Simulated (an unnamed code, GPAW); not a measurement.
**CdHOF (model structure): second-harmonic generation and kin**

Aim: the second-order susceptibility of CdHOF (model structure), which has no centre of inversion. The cell was made here by substitution or stacking, whether or not such a phase is known. The cell is first relaxed with the unnamed code.

Method: DFT, RPBE, plane-wave PAW (GPAW data sets), scalar-relativistic, independent-particle second-harmonic generation, in GPAW 26.7.0.

Report form: the programs' logs are mostly left out.

## Step 1: Set-up

The cell holds 4 atoms: 1 Cd, 1 F, 1 O and 1 H. Its edges and angles: a = 3.232 Å, b = 3.232 Å, c = 29.876 Å, α = 90.0°, β = 90.0°, γ = 60.0°. All Cl replaced by F in a single layer of CdHClO. Vacuum lies along c. The height across the vacuum is the one that the program set for its solve, not the one typed.

Coordinates:

```cif
data_structure
_symmetry_space_group_name_H-M 'P 1'
_symmetry_Int_Tables_number 1
_cell_length_a 3.2321
_cell_length_b 3.2321
_cell_length_c 29.8758
_cell_angle_alpha 90.000
_cell_angle_beta 90.000
_cell_angle_gamma 60.000
_cell_volume 270.28
loop_
_atom_site_label
_atom_site_type_symbol
_atom_site_fract_x
_atom_site_fract_y
_atom_site_fract_z
_atom_site_occupancy
Cd1 Cd 0.00000 0.00000 0.32429 1
F2 F 0.33333 0.33333 0.27458 1
O3 O 0.66667 0.66667 0.34884 1
H4 H 0.66667 0.66667 0.37627 1
```

## Step 2: Relaxation

Spectra hang on bond lengths, so the cell is first brought to its minimum.

This step: DFT, RPBE, plane-wave PAW, default files, scalar-relativistic, relaxation (unnamed code).

The input, input.yaml:

```yaml
crystal:
  lattice:
    - [3.2320758, 0.0, 0.0]
    - [1.6160379, 2.79905975, 0.0]
    - [0.0, 0.0, 19.44460935]
  atoms:
    - { symbol: Cd, position: [0.0, 0.0, 0.49826459] }
    - { symbol: F, position: [0.33333333, 0.33333333, 0.42188363] }
    - { symbol: O, position: [0.66666667, 0.66666667, 0.5359841] }
    - { symbol: H, position: [0.66666667, 0.66666667, 0.57811637] }
  periodic: [true, true, false]
kpoints:
  mp_grid: { grid: [8, 8, 1] }
scf:
  occupations: { method: fermi_dirac, width: 0.05 }
hamiltonian:
  xc: rpbe
output:
  forces: true
  stress: true
  write_density: true
  write_potential: true
  elf: true
  volumetric_format: npy
relax:
  f_tol: 0.02
  max_steps: 50
  cell: {}
```

On the command line:

```console
dft run input.yaml --threads 1 --pin off --max-ram 4096MiB --backend cpu --events-out ev --progress --plain --runs-dir out
```

Elapsed: 77 s, on 1 thread of Arm Neoverse V2, shared host; peak memory 0.47 GiB.

With the open boundary the program solves in a cell lengthened to 29.9 Å along the normal; volumes below are of that cell.

The steps of the relaxation:

```csv
step,energy less that of the first step (eV),largest force component (eV/Å),volume (Å³)
1,0.0000,12.6235,270.28
2,-2.1674,2.7632,282.08
3,-2.7622,0.5831,302.39
4,-2.8314,0.2938,318.71
5,-2.8335,0.0643,322.74
6,-2.8336,0.0166,322.67
7*,-2.9329,0.0066,322.67
8,-2.9493,0.0105,332.98
9,-2.9474,0.1361,339.50
10,-2.9481,0.0301,339.00
11,-2.9483,0.0001,338.86
12*,-2.9598,0.0032,338.86
13,-2.9595,0.0015,339.55
14*,-2.9599,0.0016,339.55
```

Relaxation steps marked * repeat the geometry before them on a plane-wave basis chosen anew for their cell, so energy and pressure can jump there.

The run keeps the 6 symmetry operations that it works with, so distortions that break them were not tested.

```csv
cell as run,before,after,change
a (Å),3.232,3.623,+12.1 %
b (Å),3.232,3.623,+12.1 %
```

The atoms that moved most (Å, along periodic axes as changes of fractional coordinates times the final cell, across vacuum about the mean position):

```csv
atom,dx,dy,dz,length
Cd1,0.000,0.000,-0.329,0.329
H4,0.000,0.000,0.171,0.171
F2,0.000,0.000,0.136,0.136
O3,0.000,0.000,0.022,0.022
```

The relaxed structure:

```cif
data_structure
_symmetry_space_group_name_H-M 'P 1'
_symmetry_Int_Tables_number 1
_cell_length_a 3.6226
_cell_length_b 3.6226
_cell_length_c 29.8758
_cell_angle_alpha 90.000
_cell_angle_beta 90.000
_cell_angle_gamma 60.000
_cell_volume 339.55
loop_
_atom_site_label
_atom_site_type_symbol
_atom_site_fract_x
_atom_site_fract_y
_atom_site_fract_z
_atom_site_occupancy
Cd1 Cd 0.00000 0.00000 0.31330 1
F2 F 0.33333 0.33333 0.27913 1
O3 O 0.66667 0.66667 0.34957 1
H4 H 0.66667 0.66667 0.38199 1
```

The relaxation ends with a largest force component of 0.0016 eV/Å.

## Step 3: Ground state

First the ground state: is it a metal or has it a gap?

This step: DFT, RPBE, plane-wave PAW (GPAW data sets), scalar-relativistic, ground state (GPAW 26.7.0).

The cell differs from the one that the last finished run ended in (c 29.876 → 19.445 Å).

The input, gs.py:

```python
from ase import Atoms
from ase.dft.bandgap import bandgap
from gpaw import GPAW, PW, FermiDirac

atoms = Atoms(['Cd', 'F', 'O', 'H'],
              cell=[[3.62263540, 0.00000000, 0.00000000],
                    [1.81131770, 3.13729429, 0.00000000],
                    [0.00000000, 0.00000000, 19.44460935]],
              scaled_positions=[[1.00000000, 0.00000000, 0.47347552],
                                [0.33333333, 0.33333333, 0.42097976],
                                [0.66666667, 0.66666667, 0.52921563],
                                [0.66666667, 0.66666667, 0.57902024]],
              pbc=[True, True, False])
atoms.calc = GPAW(mode=PW(500), xc='RPBE', kpts={'size': (7, 7, 1), 'gamma': True},
                  occupations=FermiDirac(0.05), maxiter=150, txt='gs.txt')
print('energy (eV)', atoms.get_potential_energy())
print('Fermi level (eV)', atoms.calc.get_fermi_level())
print('valence electrons', atoms.calc.get_number_of_electrons())
print('gap (eV)', bandgap(atoms.calc, output=None)[0])
print('direct gap (eV)', bandgap(atoms.calc, direct=True, output=None)[0])
atoms.calc.write('gs.gpw')
```

On the command line:

```console
OMP_NUM_THREADS=1 python gs.py
```

This step gave:

- energy: -15.54 eV
- Fermi energy: -3.563 eV
- gap on the k-mesh: 2.801 eV
- direct gap on the mesh: 2.801 eV
- electrons: 26

There is a gap, 2.80 eV on this mesh (points off the mesh can give less).

## Step 4: Momentum matrix elements

Second-order sums need momentum matrix elements between all pairs of bands on a mesh that isn't folded by the point group.

This step: DFT, RPBE, plane-wave PAW (GPAW data sets), scalar-relativistic, bands at fixed density, momentum matrix elements (GPAW 26.7.0).

The input, nlo.py:

```python
from ase.dft.bandgap import bandgap
from gpaw import GPAW, FermiDirac
from gpaw.nlopt.matrixel import make_nlodata

calc = GPAW('gs.gpw').fixed_density(kpts={'size': (18, 18, 1), 'gamma': True}, nbands=35, convergence={'bands': 29},
                                    occupations=FermiDirac(0.001), symmetry={'point_group': False, 'time_reversal': True}, txt='nlo.txt')
print('gap (eV)', bandgap(calc, output=None)[0])
print('direct gap (eV)', bandgap(calc, direct=True, output=None)[0])
print('top band over the Fermi level (eV)', min(calc.get_eigenvalues(kpt=k)[28] for k in range(len(calc.get_ibz_k_points()))) - calc.get_fermi_level())
calc.write('nlo.gpw', mode='all')
make_nlodata('nlo.gpw', ni=0, nf=29).write('mml.npz')
```

On the command line:

```console
OMP_NUM_THREADS=1 python nlo.py
```

## Step 5: Second-harmonic generation

χ(2) couples two photons to one and vanishes in a crystal with a centre of inversion.

This step: DFT, RPBE, plane-wave PAW (GPAW data sets), scalar-relativistic, independent-particle second-harmonic generation (GPAW 26.7.0).

The input, shg.py:

```python
import numpy as np
from gpaw.mpi import world
from gpaw.nlopt.basic import NLOData
from gpaw.nlopt.shg import get_shg

nlodata = NLOData.load('mml.npz', comm=world)
w = np.linspace(0.05, 6, 121)
for pol in ['xxy', 'xxz', 'zxx', 'zzz']:
    x = get_shg(nlodata, freqs=w, eta=0.05, pol=pol, eshift=0.5, gauge='lg', out_name=f'shg_{pol}.npy')
    np.savetxt(f'shg_{pol}.txt', np.c_[w, x[1].real * 1e12, x[1].imag * 1e12], fmt='%.5g', header='eV, Re and Im chi(2) in pm/V')
```

On the command line:

```console
OMP_NUM_THREADS=1 python shg.py
```

Numbers from this step:

```
largest chi(2) component at low energy : 1.341 nm pm/V
largest chi(2) at a resonance          : 29.85 nm pm/V
```

|χ(2)(−2ω;ω,ω)| against pump photon energy; values in nm pm/V:

```csv
pump photon energy (eV),xxy,xxz,zxx,zzz
0.25,0.915,0.907,0.238,1.35
0.50,0.932,0.914,0.244,1.38
0.75,0.951,0.918,0.261,1.44
1.00,0.949,0.903,0.305,1.53
1.25,0.824,0.800,0.427,1.67
1.50,0.537,0.424,0.857,1.88
1.75,7.48,5.16,2.52,2.16
2.00,10.7,5.41,3.66,2.44
2.25,16.2,5.98,6.63,3.24
2.50,22.2,11.6,16.0,5.50
2.75,18.8,11.4,15.0,4.53
3.00,14.7,6.31,13.4,4.36
3.25,15.5,8.55,15.4,4.42
3.50,9.34,4.93,8.43,4.72
3.75,9.62,10.1,7.54,4.60
4.00,7.66,5.79,6.82,5.53
4.25,5.69,2.40,15.5,9.24
4.50,5.33,3.50,10.6,12.5
4.75,1.83,1.99,16.4,11.2
5.00,8.72,8.16,6.51,7.01
5.25,9.83,5.14,6.44,5.55
5.50,29.1,6.33,5.87,1.96
5.75,11.4,8.24,0.927,6.71
6.00,4.76,5.42,3.81,3.33
```

## Step 6: Scissors in SHG of 1.5 eV

A scissors shift moves all empty bands up rigidly, as a cheap stand-in for the quasiparticle correction.

The input, shg.py:

```python
import numpy as np
from gpaw.mpi import world
from gpaw.nlopt.basic import NLOData
from gpaw.nlopt.shg import get_shg

nlodata = NLOData.load('mml.npz', comm=world)
w = np.linspace(0.05, 6, 121)
for pol in ['xxy', 'xxz']:
    x = get_shg(nlodata, freqs=w, eta=0.05, pol=pol, eshift=1.5, gauge='lg', out_name=f'shg_{pol}.npy')
    np.savetxt(f'shg_{pol}.txt', np.c_[w, x[1].real * 1e12, x[1].imag * 1e12], fmt='%.5g', header='eV, Re and Im chi(2) in pm/V')
```

On the command line:

```console
OMP_NUM_THREADS=1 python shg.py
```

Read-outs, printed or worked out from the files:

| Item | Value |
| --- | --- |
| largest chi(2) component at low energy | 0.7150 nm pm/V |
| largest chi(2) at a resonance | 18.42 nm pm/V |

Table of |χ(2)(−2ω;ω,ω)| by pump photon energy; values in nm pm/V:

```csv
pump photon energy (eV),xxy,xxz
0.25,0.657,0.718
0.50,0.671,0.726
0.75,0.694,0.738
1.00,0.725,0.755
1.25,0.761,0.771
1.50,0.787,0.774
1.75,0.737,0.710
2.00,0.412,0.389
2.25,5.06,4.06
2.50,7.39,4.47
2.75,11.0,5.26
3.00,14.8,9.20
3.25,12.4,9.32
3.50,9.37,5.79
3.75,8.07,5.84
4.00,9.58,2.37
4.25,11.3,5.28
4.50,6.65,2.16
4.75,5.49,2.14
5.00,4.94,1.96
5.25,2.36,2.57
5.50,4.21,1.58
5.75,8.89,2.34
6.00,14.3,3.51
```

The low-energy χ(2) xxy goes from 0.910 to 0.652 nm pm/V.

## Step 7: Summary of results

| Property | Result |
| --- | --- |
| largest chi(2) component at low energy (second-harmonic generation, zzz, scissors 0.5 eV) | 1.34 nm pm/V |
| largest chi(2) component at low energy (scissors in SHG of 1.5 eV, xxz) | 0.715 nm pm/V |

What this shows: χ(2) at low energy, read on the largest component that both runs hold, moves in “scissors in SHG of 1.5 eV” (-28 %). The largest component at low energy is 1.34 nm pm/V with a scissors shift of 0.5 eV; the highest resonance of the components run reaches 30 nm pm/V on the program's fine grid, a height that hangs on mesh and broadening. Heights and fine structure depend on the k-mesh and the broadening typed. These are independent-particle sums without local fields or excitons; the scissors shift is typed, and χ(2) falls as the gap grows. The scripts print values over the cell's volume; the tables give them times the cell height, 1.94 nm. Far below the gap xxz and zxx should agree (Kleinman symmetry); they don't here, so these values are doubtful. Besides steps told in other documents, this task had 1 run with a known fault of program or setting; those not told in a step above aren't shown.

[Machine, clock and banner lines and Python warnings are left out of the logs.]

[Logs are printed without paths, hosts, clocks, repeated set-up lines and the standing remarks that a program may print on its own settings, such as how far it seeks lower states.]

[Hosts, paths, dates, database ids (printed as entryN), source tags and the programs' standing remarks are cut or masked in the printed files.]
